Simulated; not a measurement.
# N_F (0) in a 40-atom cell of Rb2LiAlF6 (Fm-3m), part 2 of 2

Wanted: the geometry of N_F at charge 0 in Rb2LiAlF6 (Fm-3m), and the states that it brings. We take a cell of 40 host atoms with 1 F taken out and 1 N put in.

Plane-wave PAW DFT, PBEsol; relaxation and single points of a defect supercell.

So far: The structure; Relaxation, PBEsol.

**3. Single point on the relaxed structure**

Level of this step: plane-wave PAW DFT, PBEsol; single point of a neutral defect supercell on the structure relaxed with PBEsol; PAW set soft_1.

This run also reports how far each state near the gap is spread.

The input, q0.point/input.yaml:

```yaml
crystal:
  checkpoint: "../q0.relax_smeared.run"
  host: checkpoint
basis:
  ecutwfc: 420
  xc_grid: 2
hamiltonian:
  xc: pbesol
  pseudopotentials: { kind: paw, paw: { folder: soft_1 }, xc_functional: pbe }
kpoints:
  mp_grid: { grid: [1, 1, 1], shift: [0.25, 0.25, 0.25] }
scf:
  occupations: { method: fermi_dirac, width: 0.01 }
  max_iter: 80
output:
  forces: true
  eigenvalues: true
  charged_corrections:
    epsilon: 2.22
    static_epsilon: 10.83
    defect_position: [0.772082, 0.5, 0.5]
  eigenstates: { localisation: true }
  populations: true
  band_densities: [{ bands: [v1, v1] }, { bands: [c1, c1] }]
  write_density: true
  write_potential: true
  volumetric_format: npy
  elf: true
checkpoint:
  read: "../q0.relax_smeared.run"
  write: "../q0.point.run"
  compress: false
  write_wavefunctions: false
  write_every: 100000
```

Run with:

```
dft run input.yaml --threads 4 --pin off --max-ram 15073MiB --backend cpu --events-out ev --progress --plain --runs-dir out
```

Numbers of over 12 decimals in the logs are rounded to 6 here.

Output:

```text
[...]
crystal.checkpoint: the structure is that of <dir>, a `relax` run, at its step 8: its result, under pbesol at a charge of 0 e; 40 atoms read, 0 with a starting moment; crystal.structure_sha256 for this input is
[...]
Crystal: 40 atoms, lattice volume = 525.117 Å³
Basis set: ecut = 420 eV, 10251 PW (Γ), exchange–correlation on 108×108×108 points (8 copies of the dense FFT grid, shifted against one another)
Bands: 171, of which v1, the nominal top of the filled ones, is band 131 counted from 1 (130 counted from 0)
Symmetry: 1 space group operations
[...]
k-points: 1
[...]
Stability of the state it starts from, as read at its close in the unpolarized treatment: not read negative (Ritz values of 1 − χ₀K, real part plus size of imaginary part, from 1.0 to 1.1, by its mixing steps under no symmetry)
[...]
SCF iter   1: F=—  HF=-47488.855036 eV  |F-HF|=—  |Δ(HF+E_count)|=         —  Δρ=1.11e-6  dr2=9.87e-9  ethr=1.19e-11  ⟨swp⟩=3.0  Hψ=415  notcnv=0
[...]
SCF iter   3: F=-47488.855036 eV  HF=-47488.855036 eV  |F-HF|=2.99e-8  |Δ(HF+E_count)|=  6.11e-10  Δρ=5.70e-6  dr2=6.55e-8  ethr=3.77e-12  ⟨swp⟩=5.0  Hψ=787  notcnv=0
SCF 1 converged in 3 iterations: F = -47488.855036 eV  dr2 = 6.55e-8
[...]
SCF converged after 3 iterations
Free energy (F): -47488.855036 eV
[...]
Internal energy: -47488.827319 eV  (E = F + TS)
E sigma→0 (E₀):  -47488.841177 eV
Entropy (-TS):   -0.027716 eV (-0.693 meV/atom)
Fermi energy:    4.631382 eV
[...]
--- Forces (eV/Å), atoms counted from 1 ---
  atom   1  Rb    -0.00078633    -0.00180007     0.00241947
  atom   2  Rb    -0.00182294     0.00153578    -0.00036089
  atom   3  Rb     0.00089442    -0.00108438    -0.00087310
  atom   4  Rb     0.00089849    -0.00069798    -0.00083305
  [... 3 atoms left out ...]
  atom   8  Rb     0.00160706     0.00028694     0.00121082
  [... 3 atoms left out ...]
  atom  12  Li     0.00749468    -0.00182739     0.00044514
  [... 1 atom left out ...]
  atom  14  Al     0.00197457    -0.00088577     0.00468623
  [... 7 atoms left out ...]
  atom  22  F     -0.00039210     0.00101684    -0.00081252
  [... 5 atoms left out ...]
  atom  28  N     -0.00409944     0.00097006    -0.00045849
  [... 1 atom left out ...]
  atom  30  F     -0.00016374     0.00115992    -0.00021247
  [... 2 atoms left out ...]
  atom  33  F     -0.00054852     0.00337661    -0.00015070
  [... 4 atoms left out ...]
  atom  38  F     -0.00083148     0.00107760     0.00005299
  [... 2 atoms left out ...]
  max |Σ_I F_I| component: 4.87e-5 eV/Å
--- Band table (eV) ---
[...]
--- Löwdin populations: 40 sites ---
  site symbol       q [e]
     0     Rb      8.0725
     1     Rb      8.0725
     2     Rb      8.0734
     3     Rb      8.0733
  [... 3 atoms left out ...]
     7     Rb      8.0723
  [... 3 atoms left out ...]
    11     Li      2.2262
  [... 1 atom left out ...]
    13     Al      1.7924
  [... 7 atoms left out ...]
    21      F      7.5912
  [... 5 atoms left out ...]
    27      N      5.5579
  [... 1 atom left out ...]
    29      F      7.5911
  [... 2 atoms left out ...]
    32      F      7.5899
  [... 4 atoms left out ...]
    37      F      7.5898
  [... 2 atoms left out ...]
  spilling = 0.005076 (of n_electrons = 262.000000)
--- Band densities, each state counted as filled ---
  window                                       electrons  max residual (eV)  cut levels
  bands: [v1, v1]                               2.000000             4.0e-9           1
  bands: [c1, c1]                               2.000000             4.0e-9           1
```

Run time: 5.6 s. Hardware: 4 threads of Arm Neoverse V1, shared host; peak memory 0.79 GiB.

States next to the filling edge at the first k-point, on the run's own zero (eigenstates.tsv). The participation number counts the atoms that a state is spread over, of 40; bands count from 0.

| spin | band | energy (eV) | occupation | participation | largest share on | share |
| --- | --- | --- | --- | --- | --- | --- |
| both | 126 | 2.341 | 2.00 | 14.8 | F27 | 0.11 |
| both | 127 | 2.353 | 2.00 | 16.9 | F27 | 0.08 |
| both | 128 | 2.384 | 2.00 | 9.3 | F36 | 0.12 |
| both | 129 | 3.992 | 2.00 | 2.1 | N28 | 0.68 |
| both | 130 | 4.631 | 1.02 | 1.5 | N28 | 0.83 |
| both | 131 | 4.632 | 0.98 | 1.5 | N28 | 0.82 |
| both | 132 | 10.834 | 0.00 | 39.2 | Li11 | 0.03 |
| both | 133 | 12.203 | 0.00 | 34.7 | F27 | 0.05 |
| both | 134 | 12.213 | 0.00 | 33.8 | Al16 | 0.04 |
| both | 135 | 12.296 | 0.00 | 34.4 | F17 | 0.04 |
| both | 136 | 12.659 | 0.00 | 34.5 | Li11 | 0.05 |

Löwdin populations of the atoms near the centre, and their excess over far atoms of the same element, which can also hold differences between inequivalent host sites (the log counts sites from 0):

| atom | distance from the centre (Å) | electrons | excess |
| --- | --- | --- | --- |
| N28 | 0.07 | 5.558 | - |
| Al14 | 1.88 | 1.792 | 0.086 |
| Li12 | 2.19 | 2.226 | 0.024 |
| F38 | 2.63 | 7.590 | -0.013 |
| F33 | 2.63 | 7.590 | -0.013 |
| F30 | 2.63 | 7.591 | -0.012 |
| F22 | 2.63 | 7.591 | -0.012 |
| Rb8 | 2.88 | 8.072 | 0.000 |

Valence density in the ac plane at fractional y = 0.500, through the centre, with atoms of Li and Al and F and N within 0.45 Å of it. It is the smooth field of the valence electrons, not physical close to the nuclei.

Values in units of 1e0 e/Å³, 12 rows by 16 columns, each cell a mean:
```
2.1 0.2 0.2 1.7 4.9 1.9 0.3 0.1 0.1 0.2 1.0 4.4 3.0 0.4 0.1 0.8
0.2 0.1 0.1 0.1 0.2 0.2 0.3 1.2 1.6 0.4 0.2 0.2 0.2 0.1 0.1 0.2
5.3 1.2 0.1 0.0 0.0 0.1 0.6 6.2 8.8 1.4 0.1 0.0 0.0 0.0 0.4 3.0
7.1 1.6 0.1 0.0 0.0 0.0 0.2 1.5 2.1 0.5 0.1 0.0 0.0 0.1 0.5 4.1
0.6 0.3 0.2 0.5 0.4 0.1 0.0 0.1 0.1 0.1 0.1 0.3 0.5 0.3 0.2 0.5
0.1 0.2 1.3 6.8 5.5 0.6 0.1 2.0 3.7 0.3 0.4 2.1 2.9 1.8 0.5 0.1
0.1 0.2 0.9 4.3 3.4 0.5 0.1 1.2 2.2 0.2 0.3 1.5 2.1 1.3 0.4 0.2
1.5 0.5 0.1 0.2 0.2 0.1 0.1 0.2 0.2 0.1 0.1 0.2 0.2 0.2 0.2 1.0
9.1 1.9 0.1 0.0 0.0 0.1 0.4 3.4 4.7 0.8 0.1 0.0 0.0 0.1 0.5 5.2
2.5 0.7 0.1 0.0 0.0 0.1 0.5 5.0 7.1 1.2 0.1 0.0 0.0 0.0 0.2 1.5
0.1 0.1 0.1 0.3 0.6 0.3 0.2 0.5 0.7 0.3 0.3 0.6 0.4 0.1 0.0 0.1
4.2 0.5 0.2 2.7 8.3 3.0 0.4 0.1 0.1 0.2 1.5 7.4 5.0 0.6 0.1 1.6
```
Columns run along a (8.1 Å), rows up along c (8.1 Å). Atoms in or near the plane, at fractional coordinates: Li at (0.01, 0.00), Li at (0.50, 0.50), Al at (0.01, 0.50), Al at (0.50, 0.00), F at (0.23, 0.50), F at (0.73, 0.00), F at (0.00, 0.73), F at (0.50, 0.23), F at (0.27, 0.00), N at (0.76, 0.50), F at (0.00, 0.27), F at (0.50, 0.77).

ELF in the ac plane at fractional y = 0.500, through the centre, with atoms of Li and Al and F and N within 0.45 Å of it. It is the smooth field of the valence electrons, not physical close to the nuclei.

Values in units of 1e-1, 12 rows by 16 columns, each cell a mean:
```
5.2 1.0 3.2 7.4 7.5 7.0 3.5 1.0 1.1 2.0 6.2 7.4 7.7 5.5 0.6 2.9
3.7 2.1 0.5 2.3 3.3 1.7 2.5 6.6 7.2 4.0 1.3 2.9 3.0 0.9 1.0 3.2
7.5 7.1 2.2 0.1 0.1 0.9 6.1 7.3 6.7 7.4 2.2 0.1 0.1 0.5 5.2 7.7
6.9 7.1 2.0 0.3 0.2 0.5 4.0 7.2 7.4 5.2 1.1 0.4 0.5 0.6 4.8 7.5
5.6 2.8 2.2 4.9 5.1 2.2 0.4 1.3 1.4 0.7 3.1 5.8 5.6 4.3 2.3 4.1
0.3 2.1 7.2 7.0 7.5 6.4 0.9 5.6 7.2 1.3 7.8 8.4 4.7 8.6 7.3 1.0
0.9 1.7 6.2 7.4 7.7 5.7 0.7 3.7 4.9 1.0 7.1 8.4 6.0 8.2 5.9 1.2
7.2 4.3 1.2 2.8 3.0 1.0 1.0 3.1 3.2 1.4 1.5 3.7 3.8 2.4 2.2 5.9
6.5 7.5 2.6 0.2 0.1 0.7 5.4 7.7 7.5 6.6 1.7 0.2 0.2 0.7 5.6 7.5
7.5 6.1 1.4 0.2 0.3 0.8 5.4 7.4 6.9 6.9 1.8 0.3 0.2 0.3 4.0 7.3
1.8 0.8 1.1 4.2 5.5 3.4 1.8 4.9 5.6 2.5 2.4 5.1 5.1 2.2 0.4 1.4
8.0 1.8 3.9 7.7 6.8 7.5 4.7 0.4 0.4 2.6 7.2 6.9 7.6 6.3 0.8 4.9
```
Columns run along a (8.1 Å), rows up along c (8.1 Å). Atoms in or near the plane, at fractional coordinates: Li at (0.01, 0.00), Li at (0.50, 0.50), Al at (0.01, 0.50), Al at (0.50, 0.00), F at (0.23, 0.50), F at (0.73, 0.00), F at (0.00, 0.73), F at (0.50, 0.23), F at (0.27, 0.00), N at (0.76, 0.50), F at (0.00, 0.27), F at (0.50, 0.77).

Electrostatic potential energy in the ac plane at fractional y = 0.500, through the centre, with atoms of Li and Al and F and N within 0.45 Å of it. With pseudopotentials it is smooth inside the atoms' cores, unlike the true potential.

Ten even steps from '0' (-39 eV) to '9' (10 eV), each cell a mean:
```
24898202767986741159974
67899767876666886699987
99999999997678999999999
99999999995238999999999
36999999982005999999994
02899999993016999999961
02899999997459999999961
36999999999999999999985
77899999999999999999987
66787569997678997458866
97672027985237983005768
98661016984126983004768
76684248986457995227866
66899899998889999889986
57999999999999999999997
13899999998779999999972
02899999994127999999960
13899999982005999999972
78999999994127999999998
99999999997668999999999
78999988986667898899998
45898424866776762269985
03797101667996730039973
```
Columns run along a (8.1 Å; values clipped at the 3rd and 97th percentile), rows up along c (8.1 Å). Atoms in or near the plane, at fractional coordinates: Li at (0.01, 0.00), Li at (0.50, 0.50), Al at (0.01, 0.50), Al at (0.50, 0.00), F at (0.23, 0.50), F at (0.73, 0.00), F at (0.00, 0.73), F at (0.50, 0.23), F at (0.27, 0.00), N at (0.76, 0.50), F at (0.00, 0.27), F at (0.50, 0.77).

**4. A series in cutoff**

The input, q0.s0/input.yaml:

```yaml
crystal:
  checkpoint: "../q0.relax_smeared.run"
  host: checkpoint
basis:
  ecutwfc: 250
  xc_grid: 2
hamiltonian:
  xc: pbesol
  pseudopotentials: { kind: paw, paw: { folder: soft_1 }, xc_functional: pbe }
kpoints:
  mp_grid: { grid: [1, 1, 1], shift: [0.25, 0.25, 0.25] }
scf:
  occupations: { method: fermi_dirac, width: 0.01 }
  max_iter: 80
output:
  forces: true
  eigenvalues: true
  charged_corrections:
    epsilon: 2.22
    static_epsilon: 10.83
    defect_position: [0.772082, 0.5, 0.5]
checkpoint:
  write: "../q0.s0.run"
  compress: false
  write_wavefunctions: false
  write_every: 100000
```

Single points on the same structure, on Arm Neoverse V1, shared host:

| setting | threads | energy less the last (eV) | largest force (eV/Å) | SCF cycles | time | peak memory (GiB) |
| --- | --- | --- | --- | --- | --- | --- |
| 250 | 4 | 47.6442 | 0.238 | 22 | 6.1 s | 0.55 |
| 300 | 4 | 10.0176 | 0.110 | 22 | 6.9 s | 0.61 |
| 350 | 4 | 1.8443 | 0.035 | 21 | 8.3 s | 0.69 |
| 460 | 4 | 0.0391 | 0.008 | 21 | 11 s | 0.89 |
| 700 | 4 | 0.0116 | 0.007 | 21 | 20 s | 1.4 |
| 800 | 4 | 0.0000 | 0.007 | 20 | 23 s | 1.6 |

From the caveats of place-levels on the PBEsol run of this state at one point at (¼, ¼, ¼), each cut to its opening words:

- charge 0: its displacements don't fall off away from the defect: farther atoms stand 0.018 Å off the host's places

**5. What came out**

| Quantity | Value |
| --- | --- |
| charge | 0 |
| total moment | none, the run has no spin polarisation |
| energy over the lowest state of this charge, uncorrected | 1.41 eV |
| energy gained in the first finished relaxation of this state as set up | 0.39 eV, from the randomly displaced start |
| largest displacement from the ideal sites | 0.07 Å |
| neighbours of N28 | Al 1.95, Li 2.12, F 2.68, F 2.68, F 2.68, F 2.68 Å |
| move of N28 off its site | 0.07 Å |
| states at the filling edge | filled in part |

What this shows: At charge 0 the cell relaxes by 0.39 eV from its start (a figure that depends in part on that start) in its first finished relaxation; after the last one (PBEsol) atoms stand up to 0.07 Å from the ideal sites. place-levels (PBEsol) holds charge 0 at 2 μB (lowest) and 0 μB (1.41 eV over the lowest), and puts (0/−1) at 4.49 eV above the valence top, with a gap of 7.52 eV. Another run of this charge, with another spin or start, lies 1.41 eV lower under PBEsol at one point at (¼, ¼, ¼), so this is not the ground state. The energy fell by 0.389 eV from the randomly displaced start; against the sites as typed, N28 ends farthest off, by 0.07 Å, once the mean shift is taken out. Under PBEsol at one point at (¼, ¼, ¼), some levels at the filling edge are filled in part, under a smearing of 0.01 eV. Fixed occupations did not converge here, and a width of 0.01 eV did. Keep in mind: one k-point off the zone centre stands for the whole zone; the images are only 8.1 Å apart; PBEsol makes the gap too small and tends to spread out bound carriers.

[Logs are printed without paths, hosts, clocks, repeated set-up lines and the standing remarks that a program may print on its own settings, such as how far it seeks lower states.]

[Hosts, paths, dates, database ids (printed as entryN), source tags and the programs' standing remarks are cut or masked in the printed files.]

[A defect's name tells the site on which it was built; relaxed atoms can leave that site.]

[For some hosts the program warned that the k-mesh of the response run may be too coarse for force constants and the static dielectric constant; such warnings are not shown here.]
